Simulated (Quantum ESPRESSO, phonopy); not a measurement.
# BeSe: optical frequency at Gamma without the LO-TO term against V/V0, fitted and tested on a withheld row

The database entry behind the starting cell differs from later determinations by our own check (about 1.3 % short), so it need not match the best structure at ambient conditions.

System: BeSe, 1 Be and 1 Se in the cell, space group F-43m. Cell as run: a = 3.663, b = 3.663, c = 3.663 Å, angles 60.0, 60.0, 60.0°, 2 atoms. From the study “BeSe (F-43m): phonons against volume”.

Method: DFT PBE, scalar-relativistic, plane waves, GBRV ultrasoft pseudopotentials (Quantum ESPRESSO 7.5). Settings shared by all rows: cutoff 45 Ry. The q-mesh is coarse, and the expansion can converge slowly with it.

Computed values, one withheld:

```csv
V/V0,optical frequency at Gamma without the LO-TO term (cm⁻¹)
0.97,514.49
0.985,503.45
1,492.83
1.015,482.48
1.03,?
1.045,462.49
1.06,452.87
```

**Question.** Choose a law, fit it, and give the withheld optical frequency at Gamma without the LO-TO term (V/V0 = 1.03).

**Law.** A mode with a constant Grüneisen parameter γ obeys ln ω = const − γ ln V, a straight line in u = ln(V/1.015). In symbols, ln ω = c0 + c1 u, with optical frequency at Gamma without the LO-TO term in cm⁻¹.

**Fit.** Least squares on 6 rows: the means are -0.00295517 for u and 6.18267 for ln ω; the sums about the means are Sxx = 0.00585611 and Sxy = -0.00842238. So c1 = Sxy/Sxx = -1.4382 and c0 = 6.18267 − c1 × (-0.00295517) = 6.17842.

```csv
V/V0,u,ln ω,computed,fit,computed − fit
0.97,-0.045348,6.2432,514.49,514.728,-0.238
0.985,-0.030002,6.2215,503.45,503.493,-0.043
1,-0.014889,6.2002,492.83,492.667,0.163
1.015,0,6.1789,482.48,482.229,0.251
1.045,0.029128,6.1366,462.49,462.445,0.045
1.06,0.04338,6.1156,452.87,453.063,-0.193
```

The slope gives γ = −c1 = 1.44: the frequency falls as the cell expands.

**Prediction.** At V/V0 = 1.03, u = 0.01467, the fit gives ln ω = 6.1573, so the law predicts 472.162 cm⁻¹. The computed value is 472.35 cm⁻¹, 0.188 above the prediction (under 0.1 % of it). The row lies between fitted rows, so this is an interpolation.

Measured cost of this study's runs, whether or not they are used above (PBE, BeSe, cutoff 45 Ry), on shared hosts:

| program | run | atoms | k-mesh | supercell | hardware | runs | wall time |
| --- | --- | --- | --- | --- | --- | --- | --- |
| Quantum ESPRESSO's pw.x | SCF | 2 | 6×6×6 | – | 8 MPI ranks of Arm Neoverse V2 | 1 | 1.5 s |
| Quantum ESPRESSO's pw.x | cell relaxation | 2 | 8×8×8 | – | 8 MPI ranks of Arm Neoverse V2 | 1 | 6.7 s |
| Quantum ESPRESSO's pw.x | SCF | 2 | 8×8×8 | – | 8 MPI ranks of Arm Neoverse V2 | 7 | 2.1 to 2.3 s each |
| Quantum ESPRESSO's ph.x | phonons by linear response | 2 | 8×8×8 | – | 8 MPI ranks of Arm Neoverse V2 | 7 | 22 to 26 s each |
| Quantum ESPRESSO's pw.x | SCF | 16 in the unit cell | 3×3×3 | 2×2×2 | 4 MPI ranks of Arm Neoverse V2 | 8 | 55 to 65 s each |

Each time is that of one step. Some steps read the files of earlier runs, which need not all be listed here.

[Logs are printed without paths, hosts, clocks, repeated set-up lines and the standing remarks that a program may print on its own settings, such as how far it seeks lower states.]

[Hosts, paths, dates, database ids (printed as entryN), source tags and the programs' standing remarks are cut or masked in the printed files.]

[A step with changed settings may run another functional than the one named; its input shows which.]
